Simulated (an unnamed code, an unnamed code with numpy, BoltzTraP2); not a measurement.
# NaCoO2: deformation potentials from strained cells, part 2 of 2

Wanted: volume and shear deformation potentials of NaCoO2, with elastic constants from the same runs. The cell was relaxed beforehand at this level; its volume lies 12.7 % under that of the starting entry.

unnamed code; DFT PBEsol, scalar-relativistic, plane waves, PAW.

So far. Step 5 (Strained cell: uniform, -0.5 %): The pressure is 2.28 GPa.

### 8. Strained cell: along z, +0.5 % (continued)

From the run's Fermi level; bands 1 to 19 are filled. Levels at the listed points:

```csv
k1,k2,k3,band 17 (eV),band 18 (eV),band 19 (eV),band 20 (eV),band 21 (eV),band 22 (eV)
-0.2651,0.2651,-0.333,-1.466,-0.9079,-0.5338,0.3941,1.366,5.376
0,-0.2651,-0.333,-1.466,-0.9079,-0.5338,0.3941,1.366,5.376
-0.2651,0,0.333,-1.466,-0.9079,-0.5338,0.3941,1.366,5.376
-0.1859,0.1859,-0.4376,-1.441,-1.049,-0.4878,0.6485,1.421,4.942
0,-0.1859,-0.4376,-1.441,-1.049,-0.4878,0.6485,1.421,4.942
-0.1859,0,0.4376,-1.441,-1.049,-0.4878,0.6485,1.421,4.942
```

### 9. Strained cell: along z, -0.5 %

The same strain reversed: the difference of the two runs gives the linear term.

The cell differs from the one that the last finished run ended in (c 5.354 → 5.300 Å).

input.yaml reads:

```yaml
crystal:
  lattice:
    - [2.8603227431, 2.743e-07, 0.0]
    - [-1.4301616091, 2.4771120214, 0.0]
    - [0.0, 0.0, 5.3004239103]
  atoms:
    - { symbol: Na, position: [0.0, 0.0, 0.5] }
    - { symbol: Co, position: [0.0, 0.0, 0.0] }
    - { symbol: O, position: [0.3333333333, 0.6666666667, 0.1850604955] }
    - { symbol: O, position: [0.6666666667, 0.3333333333, 0.8149395045] }
kpoints:
  mp_grid: { grid: [9, 9, 4] }
hamiltonian:
  xc: pbesol
scf:
  occupations: { method: gaussian, width: 0.01 }
  n_extra_bands: 7
output:
  forces: true
  stress: true
  eigenvalues: true
  eigenstates:
    kpoints:
      - [-0.265082821, 0.265082821, -0.333041508]
      - [0.0, -0.265082821, -0.333041508]
      - [-0.265082821, 0.0, 0.333041508]
      - [-0.18593954, 0.18593954, -0.437599238]
      - [0.0, -0.18593954, -0.437599238]
      - [-0.18593954, 0.0, 0.437599238]
  write_potential: true
  volumetric_format: npy
relax:
  adjacent_minimum: "off"
  f_tol: 0.002
  max_steps: 30
```

The run is started by

```
dft run input.yaml --threads 2 --pin off --max-ram 5120MiB --backend cpu --events-out ev --progress --plain --runs-dir out
```

Numbers of over 12 decimals in the logs are rounded to 6 here.

The log of the run:

```text
[...]
Crystal: 4 atoms, lattice volume = 37.555 Å³
Basis set: ecut = 420 eV, 737 PW (Γ), exchange–correlation on 40×40×72 points (8 copies of the dense FFT grid, shifted against one another)
Bands: 26, of which v1, the nominal top of the filled ones, is band 19 counted from 1 (18 counted from 0)
Symmetry: 12 space group operations
[...]
k-point 42: bands = [... 15 lower, 6.7355, 10.0399, 10.7309, 10.7309, 12.4839, 12.4839, 19.5291, 19.5291, ... 3 higher]
--- Relaxed structure (4 steps of the walk, 4 accepted, 0 SCFs on fresh bases) ---
  F+E_penalty+E_count = -7690.69933164 eV   max|allowed force component| = 1.123e-4 eV/Å
  atoms:
    - { symbol: Na, position: [0, 0, 0.5] }
    - { symbol: Co, position: [0, 0, 0] }
    - { symbol: O, position: [0.333333, 0.666667, 0.185567] }
    - { symbol: O, position: [0.666667, 0.333333, 0.814433] }
[key lines of the parts left out:]
SCF converged after 4 iterations
Free energy (F): -7690.699332 eV
Fermi energy:    11.478012 eV
P = ⅓ Tr σ = 0.6618 GPa (6.618 kbar)
```

The job ended after 3.9 s (2 threads of Intel Xeon Platinum 8488C (Sapphire Rapids), shared host; peak memory 0.41 GiB).

From the run's Fermi level; bands 1 to 19 are filled. Levels at the listed points:

```csv
k1,k2,k3,band 17 (eV),band 18 (eV),band 19 (eV),band 20 (eV),band 21 (eV),band 22 (eV)
-0.2651,0.2651,-0.333,-1.478,-0.9273,-0.5464,0.4016,1.365,5.553
0,-0.2651,-0.333,-1.478,-0.9273,-0.5464,0.4016,1.365,5.553
-0.2651,0,0.333,-1.478,-0.9273,-0.5464,0.4016,1.365,5.553
-0.1859,0.1859,-0.4376,-1.457,-1.069,-0.4964,0.6585,1.421,5.129
0,-0.1859,-0.4376,-1.457,-1.069,-0.4964,0.6585,1.421,5.129
-0.1859,0,0.4376,-1.457,-1.069,-0.4964,0.6585,1.421,5.129
```

### 10. Deformation potentials

Levels of different cells share no zero. Differences between bands need none; single edges are taken against the potential at the nuclei and a deep semicore band.

This step: DFT PBEsol, scalar-relativistic, plane waves, PAW (unnamed code with numpy post-processing).

This step gave:

- conduction volume potential: -2.485 eV, from the deepest semicore band
- valence volume potential: -0.57 eV, from the deepest semicore band
- longitudinal constants: 314.1, 314.1, 280 GPa, along x, y and z of the run's Cartesian frame, ions relaxed
- modulus for uniform scaling (Voigt): 146.9 GPa
- bulk modulus: 145.2 GPa
- volume deformation potential of the gap: -1.915 eV, dE_gap/dlnV
- pressure coefficient of the gap: 13 meV/GPa

Central differences at +-0.005; hydro per unit volume strain; mean over a degenerate set; potential at the nuclei: smooth potential under a Gaussian of 0.2 Å, mean over atoms; neither reference gives absolute potentials. Deformation, by row:

```csv
strain,band,point,kx (Å⁻¹),ky (Å⁻¹),kz (Å⁻¹),"dE/d(strain), from the electrostatic potential at the nuclei (eV)",the same from the deepest semicore band (eV),lowest branch less the mean (eV),highest branch less the mean (eV)
hydro,conduction,"(0,0.27,0.33)",-0.582,0.336,-0.393,-1.759,-2.485,-,-
hydro,valence,"(0,0.19,0.44)",-0.408,0.236,-0.516,0.156,-0.57,-,-
xx,conduction,"(0,0.27,0.33)",-0.582,0.336,-0.393,-3.707,-3.325,-,-
xx,conduction,"(0,0.27,0.33)",0,-0.672,-0.393,-1.322,-0.94,-,-
xx,valence,"(0,0.19,0.44)",-0.408,0.236,-0.516,-0.924,-0.541,-,-
xx,valence,"(0,0.19,0.44)",0,-0.472,-0.516,-0.675,-0.292,-,-
zz,conduction,"(0,0.27,0.33)",-0.582,0.336,-0.393,0.587,-2.381,-,-
zz,valence,"(0,0.19,0.44)",-0.408,0.236,-0.516,2.189,-0.779,-,-
```

One per cent more volume, by uniform scaling, moves the gap of 0.89 eV by -19 meV.

### 11. Summary of results

| Item | Value |
| --- | --- |
| conduction volume potential | -2.485 eV, from the deepest semicore band |
| valence volume potential | -0.57 eV, from the deepest semicore band |
| longitudinal constants | 314.1, 314.1, 280 GPa, along x, y and z of the run's Cartesian frame, ions relaxed |
| modulus for uniform scaling (Voigt) | 146.9 GPa |
| bulk modulus | 145.2 GPa |
| volume deformation potential of the gap | -1.915 eV, dE_gap/dlnV |
| pressure coefficient of the gap | 13 meV/GPa |

What this shows: The gap changes by -1.92 eV per unit of uniform volume strain, and by 13 meV per GPa of hydrostatic pressure. Uniform shrinking of the cell opens the gap. Differences between bands need no reference. Shifts of a single edge depend on the reference, and neither one used here is absolute. The run has no spin, although the cell holds d or f elements that can carry moments. A valley off the symmetry points is so flat that its masses mean little at room temperature. Heavy hole masses rest on level differences of a few meV, which the changing plane-wave count disturbs at this cutoff; they can be off by a quarter.

[Launcher and loader lines and one remark on files are left out of these logs.]

[Logs are printed without paths, hosts, clocks, repeated set-up lines and the standing remarks that a program may print on its own settings, such as how far it seeks lower states.]

[Hosts, paths, dates, database ids (printed as entryN), source tags and the programs' standing remarks are cut or masked in the printed files.]
